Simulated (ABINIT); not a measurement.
Entries from a set of simulations; values are calculated unless marked as measured.

```json
{"subject": "GaAs (F-43m): the gap against temperature", "lattice_ang": [[-2.7639, 0.0, 2.7639], [0.0, 2.7639, 2.7639], [-2.7639, 2.7639, 0.0]], "atoms": [["Ga", 0.0, 0.0, 0.0], ["As", 0.25, 0.25, 0.25]], "method": "DFT LDA, scalar-relativistic, plane waves, HGH norm-conserving pseudopotentials", "program": "ABINIT 10.8.3", "settings_of_one_run": "cutoff 20 Ha, 12×12×12 k-mesh, nonlocal form spherical harmonics, fixed occupations, tolvrs 1.00e-10, 4×4×4 q-mesh", "notes": "The program’s warnings: Pseudopotential file pspxc: 1, not equal TO input ixc: 7 \n and ASR/=0 not allowed with q/=0 => ASR reset to 0 locally \n. These are harmonic frequencies at zero temperature: anharmonic shifts and linewidths and thermal expansion are left out. The HGH files keep few electrons and have no core correction, which is cheap but rough for As and Ga.", "results": {"space_group_after_relaxation": "F-43m", "volume_per_atom": "21.1 Å³", "highest_optical_zone_centre_mode_no_lo_to_term": "271.7 cm⁻¹", "highest_mode_moved_by_the_lo_to_term": "289.9 cm⁻¹", "mean_high_frequency_dielectric_constant": "12.8", "largest_born_charge_in_size_third_of_the_trace": "2.03 e", "mean_static_dielectric_constant": "14.5", "q_mesh": "4×4×4", "lowest_mode_on_the_q_mesh_acoustic_ones_at_the_zone_centre_apart": "53.6 cm⁻¹", "zero_point_energy_per_atom": "34.2 meV", "heat_capacity_at_300_k": "23.2 J/(mol atoms K)", "vibrational_entropy_at_300_k": "32.1 J/(mol atoms K)", "kohn_sham_gap_on_the_mesh": "1.03 eV", "zero_point_shift_of_the_gap": "-29 meV", "shift_of_the_gap_at_300_k": "-85 meV", "imaginary_modes_on_the_q_mesh": "none"}}
```

Wall times in the study that this comes from, which may hold more runs than are used here (ABINIT, LDA, GaAs, 2 atoms), on shared hosts:

| run | k-mesh | cutoff | q-mesh | fine q-mesh | hardware | runs | wall time |
| --- | --- | --- | --- | --- | --- | --- | --- |
| single point | 6×6×6 | 20 Ha | – | – | 16 MPI ranks of Arm Neoverse V2 | 1 | 0.95 s |
| relax cell and atoms | 12×12×12 | 26 Ha | – | – | 16 MPI ranks of Arm Neoverse V2 | 1 | 7.8 s |
| single point | 12×12×12 | 20 Ha | – | – | 16 MPI ranks of Arm Neoverse V2 | 1 | 1.6 s |
| non-self-consistent bands | 12×12×12 | 20 Ha | – | – | 16 MPI ranks of Arm Neoverse V2 | 1 | 1.2 s |
| zone-centre linear response | 12×12×12 | 20 Ha | – | – | 16 MPI ranks of Arm Neoverse V2 | 1 | 52 s |
| phonons by linear response | 12×12×12 | 20 Ha | 4×4×4 | – | 16 MPI ranks of Arm Neoverse V2 | 1 | 6.9 min |
| phonon dispersion | 12×12×12 | 20 Ha | 4×4×4 | – | 1 thread of Arm Neoverse V2 | 1 | 0.83 s |
| phonon density of states | 12×12×12 | 20 Ha | 4×4×4 | – | 1 thread of Arm Neoverse V2 | 1 | 2.4 s |
| zone-centre analysis | 12×12×12 | 20 Ha | – | – | 1 thread of Arm Neoverse V2 | 1 | 0.51 s |
| non-self-consistent bands | 24×24×24 | 20 Ha | – | – | 16 MPI ranks of Arm Neoverse V2 | 1 | 7.5 s |
| band edges against temperature | 24×24×24 | 20 Ha | 4×4×4 | 4×4×4 | 16 MPI ranks of Arm Neoverse V2 | 1 | 1.4 s |
| band edges against temperature | 24×24×24 | 20 Ha | 4×4×4 | 12×12×12 | 16 MPI ranks of Arm Neoverse V2 | 1 | 4.3 s |
| band edges against temperature | 24×24×24 | 20 Ha | 4×4×4 | 24×24×24 | 16 MPI ranks of Arm Neoverse V2 | 2 | 10 s each |

Each time is that of one step. Some steps read the files of earlier runs, which need not all be listed here.

[Host names and launcher messages were left out of these logs when they were recorded.]

[Logs are printed without paths, hosts, clocks, repeated set-up lines and the standing remarks that a program may print on its own settings, such as how far it seeks lower states.]

[Hosts, paths, dates, database ids (printed as entryN), source tags and the programs' standing remarks are cut or masked in the printed files.]
